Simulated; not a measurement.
**Polarisability and absorbance of two-dimensional HfSeS (model structure)**

A sheet has no bulk dielectric constant, so the results for HfSeS (model structure) are given per area. The cell was made here by substitution or stacking, whether or not such a phase is known.

Main program and level: unnamed code; DFT, PBE, plane-wave PAW, default files, scalar-relativistic, independent-particle optical response without local fields.

## (1) The structure

The cell holds 3 atoms: 1 Hf, 1 Se and 1 S. Cell: a = 3.750 Å, b = 6.495 Å, c = 29.795 Å, α = 90.0°, β = 90.0°, γ = 150.0°. All Zr replaced by Hf in a single layer of ZrSeS. Vacuum lies along c. The height across the vacuum is the one that the program set for its solve, not the one typed.

## (2) Relaxation

Spectra hang on bond lengths, so the cell is first brought to its minimum.

This step: DFT, PBE, plane-wave PAW, default files, scalar-relativistic, relaxation.

Input file input.yaml:

```yaml
crystal:
  lattice:
    - [3.75002383, 0.0, 0.0]
    - [-5.62503575, 3.2476159, 0.0]
    - [0.0, 0.0, 18.99728789]
  atoms:
    - { symbol: Hf, position: [0.0, 0.0, 0.49384164] }
    - { symbol: Se, position: [0.0, 0.66666667, 0.57888726] }
    - { symbol: S, position: [0.0, 0.33333333, 0.42111274] }
  periodic: [true, true, false]
kpoints:
  mp_grid: { grid: [14, 14, 1] }
scf:
  occupations: { method: fermi_dirac, width: 0.05 }
hamiltonian:
  xc: pbe
  pseudopotentials: { kind: paw }
output:
  forces: true
  stress: true
relax:
  f_tol: 0.02
  max_steps: 50
  cell: {}
```

Started as:

```sh
$ dft run input.yaml --threads 4 --pin off --max-ram 8192MiB --backend cpu --events-out ev --progress --plain --runs-dir out
```

Numbers of over 12 decimals in the logs are rounded to 6 here.

Output:

```text
Warning: crystal.periodic: the lattice vector that does not repeat stood 0.000° off the slab's normal, 18.997 Å along it as the deck builds it. The run solves the slab on a vector along the normal, 29.795 Å long, with every atom where it was (on the deck's vector they left 16.00 Å outside them, and the widest stretch free of ions among them is 1.62 Å). A fractional position that the run reports is one of the run's ce [...]
crystal.periodic: the lattice vector that does not repeat stood 0.000° off the slab's normal, 18.997 Å along it as the deck builds it. The run solves the slab on a vector along the normal, 29.795 Å long, with every atom where it was (on the deck's vector they left 16.00 Å outside them, and the widest stretch free of ions among them is 1.62 Å). A fractional position that the run reports is one of the run's cell, which [...]
Engine: dft, x86_64-unknown-linux-gnu
Pseudopotentials: kind: paw
Pseudopotential: Hf, paw, valence charge 26, recommended cutoff 420 eV (normal), Hf.paw
Pseudopotential: Se, paw, valence charge 16, recommended cutoff 420 eV (normal), Se.paw
Pseudopotential: S, paw, valence charge 6, recommended cutoff 420 eV (normal), S.paw
Functional definition: PBE
  parameter kappa = 0.804
  parameter beta = 0.066725
  exchange = pbe_x(kappa = kappa, mu = beta*pi^2/3)
  correlation = pbe_c(beta = beta)
Crystal: 3 atoms, lattice volume = 362.857 Å³
Basis set: ecut = 420 eV, 7143 PW (Γ), exchange–correlation on 54×90×400 points (8 copies of the dense FFT grid, shifted against one another)
Bands: 29, of which v1, the nominal top of the filled ones, is band 24 counted from 1 (23 counted from 0)
Symmetry: 6 space group operations
Space group: P3m1 (ITA 156), of the structure as read, at distance tolerance 7.1e-5 Å
k-points: 24 of 196 (time reversal used)
Non-local potential: Hf, projectors of the file, l = 0: 3, l = 1: 2, l = 2: 2, l = 3: 3
Non-local potential: Se, projectors of the file, l = 0: 2, l = 1: 2, l = 2: 3, l = 3: 1
Non-local potential: S, projectors of the file, l = 0: 2, l = 1: 2, l = 2: 2
PAW form: soft (Blöchl's): semilocal exchange-correlation on the pseudo side does not see the compensation charge
PAW one-centre angular grid: Hf, 590 points (default); XC on 64 Gauss nodes
PAW one-centre angular grid: Se, 590 points (default); XC on 64 Gauss nodes
PAW one-centre angular grid: S, 110 points (default); XC on 64 Gauss nodes
Initial density: superposition of atomic densities (neutral atoms: chi_scale 0, normalization atom), corrected by the library's trained network
Initial wavefunctions: pseudopotential atomic-orbital guess
Functional: x = pbe(κ = 0.804, μ = 0.219515), c = pbe(β = 0.066725)
SCF iter   1: F=—  HF=-22096.861687 eV  |F-HF|=—  |Δ(HF+E_count)|=         —  Δρ=9.76e-4  dr2=2.32e-2  ethr=1.77e-3  ⟨swp⟩=11.8  Hψ=4174  notcnv=0
preconditioner: auto → Resta (q_TF=auto, 1.947 Å⁻¹)  ε∞=1.8  [insulator: Δε(μ)=0.964 eV  Ē_g=11.959 eV  σ=0.050 eV  W_gap=1.00  n_scr=36 (ndim 8)  ℏωp=10.7 eV  f_vac=0.782  D(μ)=0.00/eV (n_scr^D=0)  ε∞_Penn≈1.8  vacuum switching on, ρ_ref=1.0e-2 e/Å³]
SCF iter   2: F=—  HF=-22096.868095 eV  |F-HF|=—  |Δ(HF+E_count)|=   6.41e-3  Δρ=1.26e-3  dr2=5.33e-2  ethr=4.84e-5  ⟨swp⟩=3.9  Hψ=1943  notcnv=0  defer=6
SCF iter   3: F=—  HF=-22096.862270 eV  |F-HF|=—  |Δ(HF+E_count)|=   5.82e-3  Δρ=3.01e-4  dr2=3.69e-4  ethr=4.84e-5  ⟨swp⟩=2.8  Hψ=969  notcnv=0  defer=6
SCF iter   4: F=—  HF=-22096.862787 eV  |F-HF|=—  |Δ(HF+E_count)|=   5.16e-4  Δρ=1.43e-4  dr2=1.15e-4  ethr=7.69e-7  ⟨swp⟩=3.3  Hψ=1578  notcnv=0  defer=6
SCF iter   5: F=—  HF=-22096.862866 eV  |F-HF|=—  |Δ(HF+E_count)|=   7.94e-5  Δρ=4.58e-5  dr2=1.24e-5  ethr=2.39e-7  ⟨swp⟩=2.9  Hψ=1275  notcnv=0  defer=6
SCF iter   6: F=—  HF=-22096.862777 eV  |F-HF|=—  |Δ(HF+E_count)|=   8.94e-5  Δρ=1.65e-5  dr2=9.96e-7  ethr=2.59e-8  ⟨swp⟩=3.5  Hψ=1565  notcnv=0  defer=6
SCF iter   7: F=-22096.862777 eV  HF=-22096.862777 eV  |F-HF|=1.38e-7  |Δ(HF+E_count)|=   6.78e-7  Δρ=5.67e-6  dr2=9.51e-8  ethr=2.08e-10  ⟨swp⟩=5.4  Hψ=3954  notcnv=0
SCF 1 converged in 7 iterations: F = -22096.862777 eV  dr2 = 9.51e-8
  greatest PAW one-centre occupation: 1.000 electrons in one spin orbital (limit 2), on the Se atom at site 1 (counted from 0), in its partial waves of l = 2
relax step   1: F+E_penalty+E_count = -22096.86277745 eV  Δ(F+E_penalty+E_count) = +0.000e0 eV  max|allowed force component| = 9.248e-2 eV/Å  Δτ_max = 0.0000 Å  P = -1.045 N/m  Ω = 362.857 Å³  fix = [c, alpha, beta]  reactions: c -0.000 N/m  (7 SCF iters, dr2 threshold 1.00e-7 eV, accepted)
Crystal: 3 atoms, lattice volume = 355.723 Å³
Basis set: ecut = 420 eV, 6987 PW (Γ), exchange–correlation on 54×90×400 points (8 copies of the dense FFT grid, shifted against one another)
Initial density: handed on by an earlier stage of this run
Initial wavefunctions: those handed on with the density
iter 1 solved again at ethr=8.85e-6 eV; its pass at ethr=3.10e-3 eV (dr2=4.25e-3 eV) is discarded
SCF iter   1: F=—  HF=-22096.871257 eV  |F-HF|=—  |Δ(HF+E_count)|=         —  Δρ=5.32e-4  dr2=4.31e-3  ethr=8.85e-6  ⟨swp⟩=3.2  Hψ=4849  notcnv=0
preconditioner: auto → Resta (q_TF=auto, 1.954 Å⁻¹)  ε∞=1.8  [insulator: Δε(μ)=0.847 eV  Ē_g=12.001 eV  σ=0.050 eV  W_gap=1.00  n_scr=18 (ndim 8)  ℏωp=10.8 eV  f_vac=0.781  D(μ)=0.00/eV (n_scr^D=0)  ε∞_Penn≈1.8  vacuum switching on, ρ_ref=1.0e-2 e/Å³]
SCF iter   2: F=—  HF=-22096.870621 eV  |F-HF|=—  |Δ(HF+E_count)|=   6.36e-4  Δρ=3.60e-4  dr2=1.65e-3  ethr=8.85e-6  ⟨swp⟩=2.2  Hψ=979  notcnv=0
SCF iter   3: F=—  HF=-22096.870392 eV  |F-HF|=—  |Δ(HF+E_count)|=   2.29e-4  Δρ=1.51e-4  dr2=3.06e-4  ethr=3.44e-6  ⟨swp⟩=2.3  Hψ=872  notcnv=0
SCF iter   4: F=—  HF=-22096.870379 eV  |F-HF|=—  |Δ(HF+E_count)|=   1.37e-5  Δρ=9.80e-5  dr2=1.49e-4  ethr=6.37e-7  ⟨swp⟩=2.9  Hψ=987  notcnv=0
SCF iter   5: F=—  HF=-22096.870262 eV  |F-HF|=—  |Δ(HF+E_count)|=   1.17e-4  Δρ=4.45e-5  dr2=1.84e-5  ethr=3.10e-7  ⟨swp⟩=2.2  Hψ=795  notcnv=0
SCF iter   6: F=—  HF=-22096.870263 eV  |F-HF|=—  |Δ(HF+E_count)|=   1.39e-6  Δρ=1.30e-5  dr2=4.74e-7  ethr=3.83e-8  ⟨swp⟩=3.2  Hψ=1335  notcnv=0
SCF iter   7: F=-22096.870264 eV  HF=-22096.870264 eV  |F-HF|=2.92e-8  |Δ(HF+E_count)|=   2.37e-7  Δρ=4.61e-6  dr2=4.35e-8  ethr=6.25e-10  ⟨swp⟩=6.7  Hψ=3342  notcnv=0
SCF 2 converged in 7 iterations: F = -22096.870264 eV  dr2 = 4.35e-8
relax step   2: F+E_penalty+E_count = -22096.87026366 eV  Δ(F+E_penalty+E_count) = -7.486e-3 eV  max|allowed force component| = 6.622e-2 eV/Å  Δτ_max = 0.0048 Å  P = +0.079 N/m  Ω = 355.723 Å³  energy of the carried Pulay correction = +2.035e-4 eV  fix = [c, alpha, beta]  reactions: c +0.000 N/m  (7 SCF iters, dr2 threshold 3.00e-7 eV, accepted)
Crystal: 3 atoms, lattice volume = 354.497 Å³
iter 1 solved again at ethr=1.63e-6 eV; its pass at ethr=3.10e-3 eV (dr2=7.81e-4 eV) is discarded
SCF iter   1: F=—  HF=-22096.870314 eV  |F-HF|=—  |Δ(HF+E_count)|=         —  Δρ=3.05e-4  dr2=7.57e-4  ethr=1.63e-6  ⟨swp⟩=3.0  Hψ=4426  notcnv=0
preconditioner: auto → Resta (q_TF=auto, 1.955 Å⁻¹)  ε∞=1.8  [insulator: Δε(μ)=0.810 eV  Ē_g=11.988 eV  σ=0.050 eV  W_gap=1.00  n_scr=18 (ndim 8)  ℏωp=10.8 eV  f_vac=0.780  D(μ)=0.00/eV (n_scr^D=0)  ε∞_Penn≈1.8  vacuum switching on, ρ_ref=1.0e-2 e/Å³]
SCF iter   2: F=—  HF=-22096.870218 eV  |F-HF|=—  |Δ(HF+E_count)|=   9.63e-5  Δρ=1.76e-4  dr2=3.40e-4  ethr=1.58e-6  ⟨swp⟩=3.0  Hψ=1005  notcnv=0
SCF iter   3: F=—  HF=-22096.870172 eV  |F-HF|=—  |Δ(HF+E_count)|=   4.56e-5  Δρ=9.98e-5  dr2=1.08e-4  ethr=7.09e-7  ⟨swp⟩=2.9  Hψ=1157  notcnv=0
SCF iter   4: F=—  HF=-22096.870044 eV  |F-HF|=—  |Δ(HF+E_count)|=   1.28e-4  Δρ=6.26e-5  dr2=4.15e-5  ethr=2.24e-7  ⟨swp⟩=2.3  Hψ=820  notcnv=0
SCF iter   5: F=—  HF=-22096.870040 eV  |F-HF|=—  |Δ(HF+E_count)|=   4.29e-6  Δρ=2.35e-5  dr2=3.88e-6  ethr=8.64e-8  ⟨swp⟩=2.7  Hψ=1032  notcnv=0
SCF iter   6: F=-22096.870040 eV  HF=-22096.870040 eV  |F-HF|=1.21e-8  |Δ(HF+E_count)|=   2.48e-7  Δρ=5.16e-6  dr2=9.25e-8  ethr=5.71e-10  ⟨swp⟩=5.6  Hψ=4050  notcnv=0
SCF 3 converged in 6 iterations: F = -22096.870040 eV  dr2 = 9.25e-8
relax step   3: F+E_penalty+E_count = -22096.87004034 eV  Δ(F+E_penalty+E_count) = +2.233e-4 eV  max|allowed force component| = 8.672e-2 eV/Å  Δτ_max = 0.0152 Å  P = -0.040 N/m  Ω = 354.497 Å³  energy of the carried Pulay correction = +2.389e-4 eV  fix = [c, alpha, beta]  (6 SCF iters, dr2 threshold 2.74e-7 eV, rejected (line search))
[...]
relax step   4: F+E_penalty+E_count = -22096.87058488 eV  Δ(F+E_penalty+E_count) = -3.212e-4 eV  max|allowed force component| = 3.295e-4 eV/Å  Δτ_max = 0.0062 Å  P = -0.002 N/m  Ω = 355.389 Å³  energy of the carried Pulay correction = +2.132e-4 eV  fix = [c, alpha, beta]  reactions: c -0.000 N/m  (10 SCF iters, accepted)
Basis set: ecut = 420 eV, 6987 PW (Γ), exchange–correlation on 50×90×400 points (8 copies of the dense FFT grid, shifted against one another)
Initial wavefunctions: pseudopotential atomic-orbital guess (no wavefunctions were taken with the density)
iter 1 solved again at ethr=2.36e-7 eV; its pass at ethr=3.10e-3 eV (dr2=1.13e-4 eV) is discarded
SCF iter   1: F=—  HF=-22096.870461 eV  |F-HF|=—  |Δ(HF+E_count)|=         —  Δρ=8.81e-6  dr2=5.07e-8  ethr=2.36e-7  ⟨swp⟩=5.8  Hψ=7311  notcnv=0
eigensolver tolerance schedule: the retry pair's looser diagonalisation over-reported the residual by 2228.47 of it (diagonalisation noise at 0.20 of the residual, at the tolerance the schedule requests for it); recorded, not acted on — ethr = c·dr2/N_el stays at c = 1.0e-1
preconditioner: auto → Resta (q_TF=auto, 1.954 Å⁻¹)  ε∞=1.8  [insulator: Δε(μ)=0.838 eV  Ē_g=11.993 eV  σ=0.050 eV  W_gap=1.00  n_scr=18 (ndim 8)  ℏωp=10.8 eV  f_vac=0.781  D(μ)=0.00/eV (n_scr^D=0)  ε∞_Penn≈1.8  vacuum switching on, ρ_ref=1.0e-2 e/Å³]
SCF iter   2: F=—  HF=-22096.870374 eV  |F-HF|=—  |Δ(HF+E_count)|=   8.65e-5  Δρ=5.25e-6  dr2=3.98e-8  ethr=1.06e-10  ⟨swp⟩=5.1  Hψ=2482  notcnv=0
SCF iter   3: F=—  HF=-22096.870374 eV  |F-HF|=—  |Δ(HF+E_count)|=   4.17e-9  Δρ=2.58e-6  dr2=5.59e-9  ethr=8.30e-11  ⟨swp⟩=2.3  Hψ=1306  notcnv=0
SCF iter   4: F=—  HF=-22096.870374 eV  |F-HF|=—  |Δ(HF+E_count)|=   8.50e-9  Δρ=1.12e-6  dr2=7.65e-9  ethr=1.16e-11  ⟨swp⟩=3.0  Hψ=1386  notcnv=0
SCF iter   5: F=—  HF=-22096.870374 eV  |F-HF|=—  |Δ(HF+E_count)|=  1.24e-10  Δρ=4.49e-7  dr2=5.62e-10  ethr=1.16e-11  ⟨swp⟩=2.5  Hψ=864  notcnv=0
SCF iter   6: F=—  HF=-22096.870374 eV  |F-HF|=—  |Δ(HF+E_count)|=  1.89e-10  Δρ=2.08e-7  dr2=8.57e-11  ethr=1.17e-12  ⟨swp⟩=3.2  Hψ=1405  notcnv=0
SCF iter   7: F=-22096.870374 eV  HF=-22096.870374 eV  |F-HF|=5.09e-11  |Δ(HF+E_count)|=  8.00e-11  Δρ=7.76e-8  dr2=8.89e-12  ethr=1.00e-12  ⟨swp⟩=8.6  Hψ=4710  notcnv=0
SCF 5 converged in 7 iterations: F = -22096.870374 eV  dr2 = 8.89e-12
relax step   5: F+E_penalty+E_count = -22096.87037435 eV  Δ(F+E_penalty+E_count) = +2.105e-4 eV  max|allowed force component| = 2.570e-4 eV/Å  Δτ_max = 0.0000 Å  P = -0.003 N/m  Ω = 355.389 Å³  fix = [c, alpha, beta]  reactions: c -0.000 N/m  stress off target by 2.58e-3 N/m on what of the cell is left free  SCF on the basis re-selected at this cell (its energy is not comparable with the rows above)  (7 SCF iters)
basis re-selected at this cell: Δ(F+E_penalty+E_count) = +2.105e-4 eV, ΔP = -0.000 N/m vs the last step (what re-selecting the basis moved, of the pressure what is left beyond the Pulay correction that the steps carried, after the strain that the cell walked since its last selection, with what the two solves' SCF thresholds leave and, on support functions, any second-order correction that the steps lacked; it is no measure of the basis error at this ecutwfc). The dense FFT grid was sized anew with the basis: this SCF ran on 25×45×200 points, the steps before it on 27×45×200, so part of this shift can come from that change (see relax.cell in the input reference). [rest of the remark cut]
SCF converged after 7 iterations
Free energy (F): -22096.870374 eV
Harris-Foulkes:  -22096.870374 eV  (|F-HF|=5.09e-11)
Internal energy: -22096.870365 eV  (E = F + TS)
E sigma→0 (E₀):  -22096.870370 eV
Entropy (-TS):   -0.000009 eV (-0.003 meV/atom)
Fermi energy:    -5.411186 eV
--- Per-component energies (eV) ---
  E_band       = -1307.703430
  E_kinetic    = 645.008629
  E_local      = -116460.482275  (includes V_loc(G=0)·N_el)
  E_nonlocal   = -1811.823950
  E_hartree    = 57565.041792
  E_xc         = -500.750004
  E_vxc        = -450.914711  (∫ρ·V_xc dr)
  E_paw        = -9437.684324  (= ΣΔE_a)
  E_vpaw       = 1640.426210  (= ΣTr[D̂ρ^β])
  E_aug_tail   = -0.000588  (compensation charges beyond the density's cutoff)
  E_ewald      = 47903.820355
  E_smearing   = -0.000009  (= −TS)
  E_closure    = -0.000000  (closes the sum)
  Σ components = -22096.870374   (vs F -22096.870374, Δ=0.00e0)
--- Forces (eV/Å), atoms counted from 1 ---
  atom   1  Hf     0.00000000    -0.00000000     0.00025662
  atom   2  Se    -0.00000000    -0.00000000    -0.00002540
  atom   3  S      0.00000000     0.00000000    -0.00023250
  max |Σ_I F_I| component: 1.28e-6 eV/Å
--- 2D stress c σ (N/m, compression-positive) ---
       -0.002580      -0.000000      -0.000000
       -0.000000      -0.002580      -0.000000
       -0.000000      -0.000000      -0.000000
  P = ½ c Tr σ = -0.0026 N/m
--- Relaxed structure (4 steps of the walk, 3 accepted, 1 SCFs on fresh bases) ---
  F+E_penalty+E_count = -22096.87037435 eV   max|allowed force component| = 2.570e-4 eV/Å   (the final SCF, on the basis selected at the relaxed cell)
  cell:  # Å, volume = 355.3886 Å³
    - [3.711230, 2.8568884867358685e-9, 0]
    - [-5.566845, 3.214019, 0]
    - [0, 0, 29.794576]
  atoms:
    - { symbol: Hf, position: [0, 0, 0.314844] }
    - { symbol: Se, position: [2.220446049250313e-16, 0.666667, 0.369472] }
    - { symbol: S, position: [5.551115123125783e-17, 0.333333, 0.268170] }
```

It took 21 s on 4 threads of AMD EPYC 7R13 (Zen 3), shared host; peak memory 0.89 GiB.

With the open boundary the program solves in a cell lengthened to 29.8 Å along the normal; volumes below are of that cell.

Relaxation path:

| step | energy less that of the first step (eV) | largest force component (eV/Å) | volume (Å³) |
| --- | --- | --- | --- |
| 1 | 0.0000 | 0.0925 | 362.86 |
| 2 | -0.0075 | 0.0662 | 355.72 |
| 3 | -0.0073 | 0.0867 | 354.50 |
| 4 | -0.0078 | 0.0003 | 355.39 |
| 5* | -0.0076 | 0.0003 | 355.39 |

Relaxation steps marked * repeat the geometry before them on a plane-wave basis chosen anew for their cell, so energy and pressure can jump there. Relaxation step 3 was tried and not accepted.

The run keeps the 6 symmetry operations that it works with, so distortions that break them were not tested.

| cell as run | before | after | change |
| --- | --- | --- | --- |
| a (Å) | 3.750 | 3.711 | -1.0 % |
| b (Å) | 6.495 | 6.428 | -1.0 % |

The atoms that moved most (Å, along periodic axes as changes of fractional coordinates times the final cell, across vacuum about the mean position):

| atom | dx | dy | dz | length |
| --- | --- | --- | --- | --- |
| Se2 | 0.000 | 0.000 | 0.011 | 0.011 |
| S3 | 0.000 | 0.000 | -0.010 | 0.010 |

The relaxed structure:

```xyz
3
Lattice="3.7112 0.0000 0.0000 -5.5668 3.2140 0.0000 0.0000 0.0000 29.7946" Properties=species:S:1:pos:R:3
Hf    0.0000    0.0000    9.3807
Se   -3.7112    2.1427   11.0083
S    -1.8556    1.0713    7.9900
```

The relaxation ends with a largest force component of 2.6e-4 eV/Å.

(Continued in part 2 of 2.)

[Logs are printed without paths, hosts, clocks, repeated set-up lines and the standing remarks that a program may print on its own settings, such as how far it seeks lower states.]

[Hosts, paths, dates, database ids (printed as entryN), source tags and the programs' standing remarks are cut or masked in the printed files.]
